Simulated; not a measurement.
# Quasiparticle gap of SrHfO3 (Pm-3m)

Wanted: the gap of SrHfO3 (Pm-3m) with a many-body correction, and the time that it takes.

Method: LDA, then G0W0 on it, plane waves, PAW.

## Step 1: Set-up

Symmetry: Pm-3m, No. 221, cubic system. Conventional cell: a = 4.114 Å, b = 4.114 Å, c = 4.114 Å, α = 90.00°, β = 90.00°, γ = 90.00°. Nearest to Sr lie 12 O at 2.91 Å. Nearest to Hf lie 6 O at 2.06 Å. O has 2 Hf at 2.06 Å and 4 Sr at 2.91 Å nearest. Farther neighbours and most contacts between anions are not listed.

The cell and positions come from the Crystallography Open Database and are kept as given unless a step says otherwise. Spin-orbit coupling is left out unless a step names it. The default PAW set here is soft_1. Its files were made with PBE; for other functionals the partial waves and projectors stay those of PBE.

## Step 2: Bands along the symmetry lines

Levels along a band path and on the mesh show where this functional puts the band edges.

This step: DFT, LDA, plane waves, PAW.

File input.yaml:

```yaml
crystal:
  lattice:
    - [4.1138, 0.0, 0.0]
    - [0.0, 4.1138, 0.0]
    - [0.0, 0.0, 4.1138]
  atoms:
    - { symbol: Sr, position: [0.5, 0.5, 0.5] }
    - { symbol: Hf, position: [0.0, 0.0, 0.0] }
    - { symbol: O, position: [0.5, 0.0, 0.0] }
    - { symbol: O, position: [0.0, 0.5, 0.0] }
    - { symbol: O, position: [0.0, 0.0, 0.5] }
kpoints:
  mp_grid: { grid: [6, 6, 6] }
  band_path:
    path:
      - [[0.0, 0.0, 0.0], [0.0, 0.5, 0.0], [0.5, 0.5, 0.0], [0.0, 0.0, 0.0], [0.5, 0.5, 0.5], [0.0, 0.5, 0.0]]
      - [[0.5, 0.5, 0.5], [0.5, 0.5, 0.0]]
    npoints: 10
hamiltonian:
  xc: lda
  pseudopotentials: { kind: paw, paw: { folder: "./paw" } }
scf:
  occupations: { method: fermi_dirac, width: 0.02 }
  n_extra_bands: 5
output:
  eigenvalues: true
  write_density: true
  write_potential: true
  elf: true
  volumetric_format: npy
```

On the command line:

```sh
dft run input.yaml --threads 3 --pin off --max-ram 92160MiB --backend cuda --events-out ev --progress --plain --runs-dir out --devices 1 --max-vram 13GiB
```

Numbers of over 12 decimals in the logs are rounded to 6 here.

Log:

```text
Warning: <dir> the record states the generating functional pbe (its physics header spells it `PBE`), which answers neither for hamiltonian.xc's functional nor for the lda family's — results may be inconsistent (PPs are generated against a specific XC)
Warning: <dir> the record states the generating functional pbe (its physics header spells it `PBE`), which answers neither for hamiltonian.xc's functional nor for the lda family's — results may be inconsistent (PPs are generated against a specific XC)
Warning: <dir> the record states the generating functional pbe (its physics header spells it `PBE`), which answers neither for hamiltonian.xc's functional nor for the lda family's — results may be inconsistent (PPs are generated against a specific XC)
scf.n_extra_bands = 5 over 27 filled bands (N_el = 54.0): the run solves 32 bands
GPUs: using 1 of 1 available (devices: 1).
Engine: dft, x86_64-unknown-linux-gnu
Pseudopotentials: kind: paw
Pseudopotential: Sr, paw, valence charge 10, recommended cutoff 420 eV (normal), <dir>
Pseudopotential: Hf, paw, valence charge 26, recommended cutoff 420 eV (normal), <dir>
Pseudopotential: O, paw, valence charge 6, recommended cutoff 420 eV (normal), <dir>
Functional definition: SPW92
  exchange = slater_x
  correlation = pw_c
device memory: the entry about to start is reckoned to put 1.1 GiB on a device that reports 73.5 GiB free (of which the cap on the GPU budget leaves the run 13.0 GiB)
GPU FFT provider: cuFFT
GPU libraries: cuBLAS 13.8.2, cuFFT 12.4.0, cuSOLVER 12.3.4
Crystal: 5 atoms, lattice volume = 69.619 Å³
Basis set: ecut = 420 eV, 1357 PW (Γ)
Bands: 32, of which v1, the nominal top of the filled ones, is band 27 counted from 1 (26 counted from 0)
Symmetry: 48 space group operations
Space group: Pm-3m (ITA 221), of the structure as read, at distance tolerance 4.1e-5 Å
k-points: 20 of 216
Non-local potential: Sr, projectors of the file, l = 0: 3, l = 1: 2, l = 2: 2
Non-local potential: Hf, projectors of the file, l = 0: 3, l = 1: 2, l = 2: 2, l = 3: 3
Non-local potential: O, projectors of the file, l = 0: 2, l = 1: 2, l = 2: 1
PAW form: soft (Blöchl's): semilocal exchange-correlation on the pseudo side does not see the compensation charge
PAW frozen core: Sr, regenerated for the run's functional, and the local potential with it (the file was generated under x = pbe(κ = 0.804, μ = 0.219515), c = pbe(β = 0.066725))
PAW frozen core: Hf, regenerated for the run's functional, and the local potential with it (the file was generated under x = pbe(κ = 0.804, μ = 0.219515), c = pbe(β = 0.066725))
PAW frozen core: O, regenerated for the run's functional, and the local potential with it (the file was generated under x = pbe(κ = 0.804, μ = 0.219515), c = pbe(β = 0.066725))
PAW one-centre angular grid: Sr, 110 points (default); XC on 64 Gauss nodes
PAW one-centre angular grid: Hf, 590 points (default); XC on 64 Gauss nodes
PAW one-centre angular grid: O, 110 points (default); XC on 64 Gauss nodes
Initial density: superposition of atomic densities (chi_scale 0.1, normalization cell, long waves kept (reshape's long-wave potential 0.00 eV rms))
Initial wavefunctions: pseudopotential atomic-orbital guess
GPU buffer pool allocated for 27000 grid points (all kernels)
GPU transforms: local potential and band sums: pruned to the plane-wave sphere, on 27×27×27
Functional: x = slater, c = lda
SCF iter   1: F=—  HF=-20598.531949 eV  |F-HF|=—  |Δ(HF+E_count)|=         —  Δρ=9.27e-2  dr2=4.98e0  ethr=3.10e-3  ⟨swp⟩=9.2  Hψ=3162  notcnv=0
preconditioner: auto → Resta (q_TF=auto, 2.615 Å⁻¹)  ε∞=4.8  [insulator: Δε(μ)=2.129 eV  Ē_g=15.168 eV  σ=0.020 eV  W_gap=1.00  n_scr=18 (ndim 8)  ℏωp=29.5 eV  f_vac=0.000  D(μ)=0.00/eV (n_scr^D=0)  ε∞_Penn≈4.8]
SCF iter   2: F=—  HF=-20597.371219 eV  |F-HF|=—  |Δ(HF+E_count)|=    1.16e0  Δρ=3.42e-2  dr2=7.16e-1  ethr=3.10e-3  ⟨swp⟩=3.0  Hψ=1477  notcnv=0  defer=20
SCF iter   3: F=—  HF=-20597.176487 eV  |F-HF|=—  |Δ(HF+E_count)|=   1.95e-1  Δρ=1.85e-2  dr2=2.12e-1  ethr=1.33e-3  ⟨swp⟩=2.0  Hψ=1050  notcnv=0  defer=20
SCF iter   4: F=—  HF=-20597.128380 eV  |F-HF|=—  |Δ(HF+E_count)|=   4.81e-2  Δρ=5.82e-3  dr2=1.24e-2  ethr=3.93e-4  ⟨swp⟩=2.9  Hψ=1288  notcnv=0  defer=20
SCF iter   5: F=—  HF=-20597.132176 eV  |F-HF|=—  |Δ(HF+E_count)|=   3.80e-3  Δρ=2.18e-3  dr2=2.87e-3  ethr=2.29e-5  ⟨swp⟩=2.1  Hψ=1202  notcnv=0  defer=20
SCF iter   6: F=—  HF=-20597.131416 eV  |F-HF|=—  |Δ(HF+E_count)|=   7.59e-4  Δρ=4.18e-4  dr2=1.22e-4  ethr=5.32e-6  ⟨swp⟩=2.0  Hψ=1219  notcnv=0  defer=20
SCF iter   7: F=—  HF=-20597.131455 eV  |F-HF|=—  |Δ(HF+E_count)|=   3.84e-5  Δρ=1.48e-4  dr2=1.45e-5  ethr=2.25e-7  ⟨swp⟩=2.1  Hψ=1180  notcnv=0  defer=20
SCF iter   8: F=—  HF=-20597.131630 eV  |F-HF|=—  |Δ(HF+E_count)|=   1.75e-4  Δρ=3.84e-5  dr2=1.14e-6  ethr=2.69e-8  ⟨swp⟩=2.0  Hψ=1092  notcnv=0  defer=20
SCF iter   9: F=-20597.131630 eV  HF=-20597.131630 eV  |F-HF|=4.15e-8  |Δ(HF+E_count)|=   2.05e-8  Δρ=8.75e-6  dr2=5.86e-8  ethr=1.85e-10  ⟨swp⟩=8.6  Hψ=2628  notcnv=0
SCF 1 converged in 9 iterations: F = -20597.131630 eV  dr2 = 5.86e-8
  greatest PAW one-centre occupation: 0.998 electrons in one spin orbital (limit 2), on the Hf atom at site 1 (counted from 0), in its partial waves of l = 3
device memory: the entry about to start is reckoned to put 1.8 GiB on a device that reports 72.0 GiB free (of which the cap on the GPU budget leaves the run 13.0 GiB)
NSCF: frozen V_eff on 62 k-points, pencils in batches of 32, up to order 144
SCF converged after 9 iterations
Free energy (F): -20597.131630 eV
Harris-Foulkes:  -20597.131630 eV  (|F-HF|=4.15e-8)
Internal energy: -20597.131630 eV  (E = F + TS)
E sigma→0 (E₀):  -20597.131630 eV
Fermi energy:    11.851126 eV
--- Per-component energies (eV) ---
  E_band       = -169.219639
  E_kinetic    = 1142.378630
  E_local      = -9547.518383  (includes V_loc(G=0)·N_el)
  E_nonlocal   = 479.061788
  E_hartree    = 4346.925634
  E_xc         = -650.146879
  E_vxc        = -683.401125  (∫ρ·V_xc dr)
  E_paw        = -10506.949211  (= ΣΔE_a)
  E_vpaw       = -253.589821  (= ΣTr[D̂ρ^β])
  E_aug_tail   = 0.002472  (compensation charges beyond the density's cutoff)
  E_ewald      = -5863.927668
  E_core_change = 3.041987  (= ΣΔE_core)
  E_smearing   = -0.000000  (= −TS)
  E_closure    = -0.000000  (closes the sum)
  Σ components = -20597.131630   (vs F -20597.131630, Δ=0.00e0)
--- Band table (eV; the first three rows and the last of 20) ---
  k-point 0: bands = [... 23 lower, 9.0477, 9.8337, 9.8337, 9.8337, 13.6666, 13.6666, 13.6666, 14.4990, ... 1 higher]
  k-point 1: bands = [... 23 lower, 8.8566, 9.0202, 9.7493, 9.7493, 13.7835, 14.3247, 14.3247, 15.0716, ... 1 higher]
  k-point 2: bands = [... 23 lower, 8.2718, 8.5214, 9.6587, 9.6587, 14.0596, 15.6769, 15.6769, 15.9627, ... 1 higher]
  k-point 19: bands = [... 23 lower, 6.5001, 10.0222, 10.0222, 10.0222, 16.1876, 16.1876, 16.1876, 18.1544, ... 1 higher]
```

Run time: 3.7 s. Hardware: 1 × NVIDIA H100 80GB HBM3 (shared by 6 runs) with 3 threads of AMD EPYC 7R13 (Zen 3), shared host; peak memory 0.94 GiB.

In the SCF lines HF is the Harris–Foulkes energy and dr2 the Hartree energy of the density residual, in eV; the loop may stop once dr2 is under the threshold and the program's other checks hold. Hψ counts applications of the Hamiltonian.

Numbers from this step:

```
filled bands         : 27
gap                  : 3.644 eV
valence top at       : R
conduction bottom at : Γ
least direct gap     : 3.833 eV
```

Over mesh and path the gap is 3.644 eV, from k = (0.500, 0.500, 0.500) to k = Γ. The least direct gap found is 3.833 eV, at k = Γ. The program's warnings for this run: pseudo functional mismatch.

Electronic bands along the path, in eV, zero at the top of the highest nominally filled band:

| point | band 24 | band 25 | band 26 | band 27 | band 28 | band 29 | band 30 | band 31 |
| --- | --- | --- | --- | --- | --- | --- | --- | --- |
| Γ | -0.97 | -0.19 | -0.19 | -0.19 | 3.64 | 3.64 | 3.64 | 4.48 |
| halfway | -1.51 | -1.34 | -0.33 | -0.33 | 3.89 | 4.96 | 4.96 | 5.52 |
| X | -2.03 | -1.65 | -0.39 | -0.39 | 4.21 | 6.39 | 6.51 | 6.51 |
| halfway | -1.65 | -1.31 | -0.70 | -0.53 | 5.36 | 6.40 | 6.44 | 7.16 |
| M | -1.41 | -1.41 | -0.86 | -0.07 | 6.44 | 6.44 | 6.71 | 6.95 |
| halfway | -1.53 | -1.22 | -0.63 | -0.58 | 5.13 | 5.14 | 5.34 | 6.34 |
| Γ | -0.97 | -0.19 | -0.19 | -0.19 | 3.64 | 3.64 | 3.64 | 4.48 |
| halfway | -2.54 | -0.80 | -0.80 | -0.51 | 5.53 | 5.53 | 5.86 | 6.58 |
| R | -3.52 | 0.00 | 0.00 | 0.00 | 6.17 | 6.17 | 6.17 | 8.13 |
| halfway | -2.43 | -0.80 | -0.69 | -0.43 | 5.87 | 6.31 | 6.83 | 7.29 |
| X | -2.03 | -1.65 | -0.39 | -0.39 | 4.21 | 6.39 | 6.51 | 6.51 |
| jump to R | -3.52 | 0.00 | 0.00 | 0.00 | 6.17 | 6.17 | 6.17 | 8.13 |
| halfway | -2.58 | -0.57 | -0.57 | -0.04 | 6.45 | 6.50 | 6.50 | 7.51 |
| M | -1.41 | -1.41 | -0.86 | -0.07 | 6.44 | 6.44 | 6.71 | 6.95 |

Electrostatic potential energy in the ac plane at fractional y = 0.000, with atoms of Hf and O within 0.2 Å of it. With pseudopotentials it is smooth inside the atoms' cores, unlike the true potential.

Values in eV, 14 rows by 14 columns, each cell a mean:
```
-12 -18 -19  -5   5 -10 -26 -29 -22  -4   4  -9 -21 -16
-21 -21 -13   0   9   5 -12 -16  -6   8   7  -3 -18 -21
-11  -8   1   8  12  14  13  12  14  14  11   6  -3  -9
  3   5   9  12  14  15  15  15  15  15  13  11   7   4
 -9  -1  11  14  15  15  15  15  15  15  15  14   8  -4
-27 -20   4  14  15  15  15  15  15  15  15  14  -6 -22
-31 -27  -4  14  15  15  14  14  15  15  15  12 -16 -29
-30 -25   0  14  15  15  14  14  15  15  15  13 -12 -26
-15  -7  11  14  15  15  15  15  15  15  15  14   5 -10
  3   7  11  13  14  15  15  15  15  15  14  12   9   5
 -7  -4   3   9  13  14  14  14  14  14  12   8   0  -5
-20 -18  -7   3  11  11   0  -4   4  11   9   1 -13 -19
-15 -20 -18  -4   7  -7 -25 -27 -20  -1   5  -8 -21 -18
 -5 -15 -20  -7   3 -15 -30 -31 -27  -9   3 -11 -21 -12
```
Columns run along a (4.1 Å; values clipped at the 3rd and 97th percentile), rows up along c (4.1 Å). Atoms in or near the plane, at fractional coordinates: Hf at (0.00, 0.00), O at (0.50, 0.00), O at (0.00, 0.50).

ELF in the ac plane at fractional y = 0.000, with atoms of Hf and O within 0.2 Å of it. It is the smooth field of the valence electrons, not physical close to the nuclei.

Ten even steps from '_' (0.02) to '@' (0.85), each cell a mean:
```
@@@@##::++@@##**%%@@--==@@@@
@@%%++..==%%@@@@@@%%::::##@@
==--..__::**%%%%##++..__::==
----::....::==++==::__..::--
@@%%##==..__....____::++%%@@
%%@@@@##::__________==##@@%%
--##@@##--________..++%%@@**
**%%@@##--________..==%%@@##
@@@@%%++..__________::**%%@@
++++==::__..----::....::==++
--::..__::++######==..__..::
%%##--..==%%@@@@@@##::..++##
@@@@##::++@@%%##@@%%----%%@@
@@@@%%--++@@**--%%@@--==@@@@
```
Columns run along a (4.1 Å), rows up along c (4.1 Å). Atoms in or near the plane, at fractional coordinates: Hf at (0.00, 0.00), O at (0.50, 0.00), O at (0.00, 0.50).

## Step 3: The quasiparticle correction

G0W0 replaces the xc potential by a self-energy built once from the orbitals of the start. Levels are corrected in the window of bands that the input names, at points of the mesh.

This step: G0W0 on LDA, plane waves, PAW.

input.yaml, the sections that differ from step 2:

```yaml
kpoints:
  mp_grid: { grid: [4, 4, 4] }
scf:
  occupations: { method: fixed }
gw:
  n_empty_bands: 551
  ecut_chi: 230.0
  qp_bands: [v2, c2]
  qp_kpoints: band_edges
  screening: { model: contour_deformation }
# crystal, hamiltonian: as in step 2
# output: removed
```

Log:

```text
[...]
GPUs: using 1 of 1 available (devices: 1).
[...]
GPU FFT provider: cuFFT
GPU libraries: cuBLAS 13.8.2, cuFFT 12.4.0, cuSOLVER 12.3.4
Crystal: 5 atoms, lattice volume = 69.619 Å³
Basis set: ecut = 420 eV, 1357 PW (Γ)
Bands: 33, of which v1, the nominal top of the filled ones, is band 27 counted from 1 (26 counted from 0)
Symmetry: 48 space group operations
[...]
k-points: 10 of 64
[...]
GPU buffer pool allocated for 27000 grid points (all kernels)
[...]
SCF iter   1: F=—  HF=-20598.510228 eV  |F-HF|=—  |Δ(HF+E_count)|=         —  Δρ=9.21e-2  dr2=4.90e0  ethr=3.10e-3  ⟨swp⟩=5.1  Hψ=1218  notcnv=0  defer=30
[...]
SCF iter   9: F=-20597.121635 eV  HF=-20597.121635 eV  |F-HF|=4.68e-8  |Δ(HF+E_count)|=   3.58e-9  Δρ=8.65e-6  dr2=6.30e-8  ethr=1.85e-10  ⟨swp⟩=10.1  Hψ=1615  notcnv=0
SCF 1 converged in 9 iterations: F = -20597.121635 eV  dr2 = 6.30e-8
[...]
NSCF: frozen V_eff on 10 k-points
the band table was solved once the SCF had ended and its energy, with any forces and stress, was formed, with the checks that follow a solve (1444 applications of the Hamiltonian). They found nothing against the state; the energy, forces and stress were not computed again (output.eigenvalues in the input reference)
[...]
G₀W₀ screening: q 1/10
[... further progress lines ...]
SCF converged after 9 iterations
Free energy (F): -20597.121635 eV
[...]
Internal energy: -20597.121635 eV  (E = F + TS)
E sigma→0 (E₀):  -20597.121635 eV
Fermi energy:    10.024861 eV
[...]
--- Band table (eV; the first three rows and the last of 10) ---
  k-point 0: bands = [... 23 lower, 9.0500, 9.8362, 9.8362, 9.8362, 13.6639, 13.6639, 13.6639, 14.5000, ... 2 higher]
  k-point 1: bands = [... 23 lower, 8.5163, 8.6845, 9.6996, 9.6996, 13.9101, 14.9759, 14.9759, 15.5409, ... 2 higher]
  k-point 2: bands = [... 23 lower, 7.9931, 8.3731, 9.6301, 9.6301, 14.2264, 16.4163, 16.5255, 16.5255, ... 2 higher]
  k-point 9: bands = [... 23 lower, 6.5012, 10.0249, 10.0249, 10.0249, 16.1883, 16.1883, 16.1883, 18.1515, ... 2 higher]
--- G₀W₀: contour deformation, 6 samples at zero and on the imaginary axis and 1 off it, 64 q-points, 551 empty bands' worth ---
  eigenvalues of the whole cell's RPA ε∞ on this k-mesh (on a slab, of 1 + 4πα/V) = 4.4223, 4.4223, 4.4223; static W/v taken at q = 0 is 0.226127
  gw.qp_kpoints: band_edges: 7 of 10 stored k-points solved, in 1 pass; an edge of the gap read off the rows below is read off those points alone
    valence top: of the k-points left out ik 6 came nearest to being solved in a further pass, in band 27 (counted from 1, as in the quasiparticle table): it holds the edge there only if its correction is more favourable than any solved in that band by at least 0.515 eV; those differ by 0.112 eV
    conduction bottom: of the k-points left out ik 3 came nearest to being solved in a further pass, in band 28 (counted from 1, as in the quasiparticle table): it holds the edge there only if its correction is more favourable than any solved in that band by at least 1.490 eV; those differ by 0.175 eV
    ik  band        ε_KS         Σx   Σc(E_QP)       V_xc       Z   E_QP_lin       E_QP  E_QP is
     0    26      9.8362   -27.9716     4.3446   -22.7656  0.7595     8.9658     8.9748  root
     0    27      9.8362   -27.9716     4.3446   -22.7656  0.7595     8.9658     8.9748  root
     0    28     13.6639    -9.7614    -4.6664   -15.5334  0.8249    14.7806    14.7696  root
     0    29     13.6639    -9.7614    -4.6664   -15.5334  0.8249    14.7806    14.7696  root
     1    26      9.6996   -27.8594     4.3555   -22.6297  0.7597     8.8160     8.8254  root
     1    27      9.6996   -27.8594     4.3555   -22.6297  0.7597     8.8160     8.8254  root
     1    28     13.9101   -10.0615    -4.7487   -15.9351  0.8225    15.0468    15.0350  root
     1    29     14.9759   -11.3810    -4.7140   -17.2559  0.8076    16.1509    16.1368  root
     2    26      9.6301   -27.8796     4.3887   -22.6055  0.7596     8.7348     8.7446  root
     2    27      9.6301   -27.8796     4.3887   -22.6055  0.7596     8.7348     8.7446  root
     2    28     14.2264   -10.6017    -4.8702   -16.6234  0.8185    15.3910    15.3779  root
     2    29     16.4163    -8.4178    -4.6699   -14.2316  0.8149    17.5742    17.5603  root
     5    26      9.1597   -28.1126     4.5090   -22.6453  0.7625     8.1896     8.2015  root
     5    27      9.9527   -25.4512     4.1123   -20.5605  0.7498     9.1665     9.1743  root
     5    28     16.4561   -13.2132    -5.0658   -19.5597  0.7826    17.7593    17.7368  root
     5    29     16.4561   -13.2132    -5.0658   -19.5597  0.7826    17.7593    17.7368  root
     7    26      9.3356   -24.7295     4.1288   -19.7643  0.7497     8.4893     8.4992  root
     7    27      9.5961   -25.0925     4.1423   -20.1370  0.7493     8.7739     8.7829  root
     7    28     15.8909   -11.2671    -4.9190   -17.3739  0.8023    17.0953    17.0787  root
     7    29     16.3317    -9.5938    -4.9356   -15.7205  0.8099    17.5395    17.5228  root
     8    26      9.4591   -24.9132     4.1362   -19.9504  0.7496     8.6230     8.6325  root
     8    27      9.9884   -25.5422     4.1180   -20.6485  0.7497     9.2049     9.2127  root
     8    28     16.4707    -7.9959    -4.8285   -14.0226  0.8235    17.6841    17.6689  root
     8    29     16.5236   -10.6249    -4.9021   -16.7479  0.8017    17.7624    17.7444  root
     9    26     10.0249   -25.6385     4.1251   -20.7402  0.7496     9.2439     9.2516  root
     9    27     10.0249   -25.6385     4.1251   -20.7402  0.7496     9.2439     9.2516  root
     9    28     16.1883    -7.6165    -4.7538   -13.5270  0.8282    17.3585    17.3450  root
     9    29     16.1883    -7.6165    -4.7538   -13.5270  0.8282    17.3585    17.3450  root
```

Run time: 14 s. Hardware: 1 × NVIDIA H100 80GB HBM3 (shared by 6 runs) with 3 threads; peak memory 1.6 GiB; 14 s of CPU time.

This step gave:

| Quantity | Value |
| --- | --- |
| bands summed | 578 |
| RPA ε∞ on this mesh (eigenvalues) | 4.422, 4.422, 4.422 |
| plane waves in the screening matrix | 515 |
| q-points in the mesh | 64 |
| G0W0 gap over the corrected points | 5.518 eV |
| k of the valence top | -0.5, -0.5, -0.5 |
| k of the conduction bottom | 0, 0, 0 |
| starting gap on the mesh | 3.639 eV |
| Z at the valence top | 0.7496 |
| Z at the conduction bottom | 0.8249 |
| least direct G0W0 gap over the corrected points | 5.795 eV |

Over 7 of 10 irreducible mesh points the G0W0 gap is 5.518 eV, from k = (-0.500, -0.500, -0.500) to k = Γ. The LDA gap of this run on the mesh is 3.639 eV. The two states that bound the G0W0 gap lie that far apart at the start, so the correction of the gap is 5.518 − 3.639 = +1.879 eV. The start of this run differs from the step before in mesh (6×6×6 and 4×4×4). The program's warnings for this run: pseudo functional mismatch.

Labels follow the order of the start: v1 is the top filled band, c1 the lowest empty one; levels that stay degenerate share a row, the window can cut a multiplet, doubted levels are not marked in this list, bands outside the window were not corrected, and the list may be a part of the corrected levels. The levels before and after the correction (eV, zero at the valence-band top of each column):

|  | conduction bottom | valence top |
| --- | --- | --- |
| Kohn-Sham | 3.64 | 0.00 |
| G0W0 | 5.52 | 0.00 |

|  | level | occupation | energy (eV) |
| --- | --- | --- | --- |
| Kohn-Sham | Γ v2-v1 | 2 | -0.189 |
| Kohn-Sham | Γ c1-c2 | 0 | 3.639 |
| Kohn-Sham | (-0.5 -0.5 -0.5) v2-v1 | 2 | 0.000 |
| Kohn-Sham | (-0.5 -0.5 -0.5) c1-c2 | 0 | 6.163 |
| G0W0 | Γ v2-v1 | 2 | -0.277 |
| G0W0 | Γ c1-c2 | 0 | 5.518 |
| G0W0 | (-0.5 -0.5 -0.5) v2-v1 | 2 | 0.000 |
| G0W0 | (-0.5 -0.5 -0.5) c1-c2 | 0 | 8.093 |

The parts of the quasiparticle energy for the two states that bound the G0W0 gap, in eV on the run's own scale (QP = start + Σx + Σc − Vxc, with Σc at the quasiparticle energy):

| edge | k | band | start | Σx | Σc | Vxc | Z | QP |
| --- | --- | --- | --- | --- | --- | --- | --- | --- |
| valence top | (-0.500, -0.500, -0.500) | 26 | 10.025 | −25.639 | 4.125 | −20.740 | 0.750 | 9.252 |
| conduction bottom | Γ | 28 | 13.664 | −9.761 | −4.666 | −15.533 | 0.825 | 14.770 |

(Continued in part 2 of 2.)

[Paths, hosts, dates, memory and timing lines, banners, echoed tables and standing remarks are left out of the program output.]

[Logs are printed without paths, hosts, clocks, repeated set-up lines and the standing remarks that a program may print on its own settings, such as how far it seeks lower states.]

[Runs of the session that timed out or met a known fault of the program may be left out.]

[Cells called generated may have been cut or substituted from an entry of the Crystallography Open Database or the Materials Project.]

[Hosts, paths, dates, database ids (printed as entryN), source tags and the programs' standing remarks are cut or masked in the printed files.]

[Where an RPA ε∞ is given, it is that of the G0W0 mesh and is not shown converged in it. Names of k-points follow the symmetry that the program found, which can be lower than the space group named. Band edges on a path are those of the sampled points; other points can move an edge, and change direct to indirect where valleys lie close.]

[Hybrid gaps are those of their k-mesh and are not shown converged in it.]
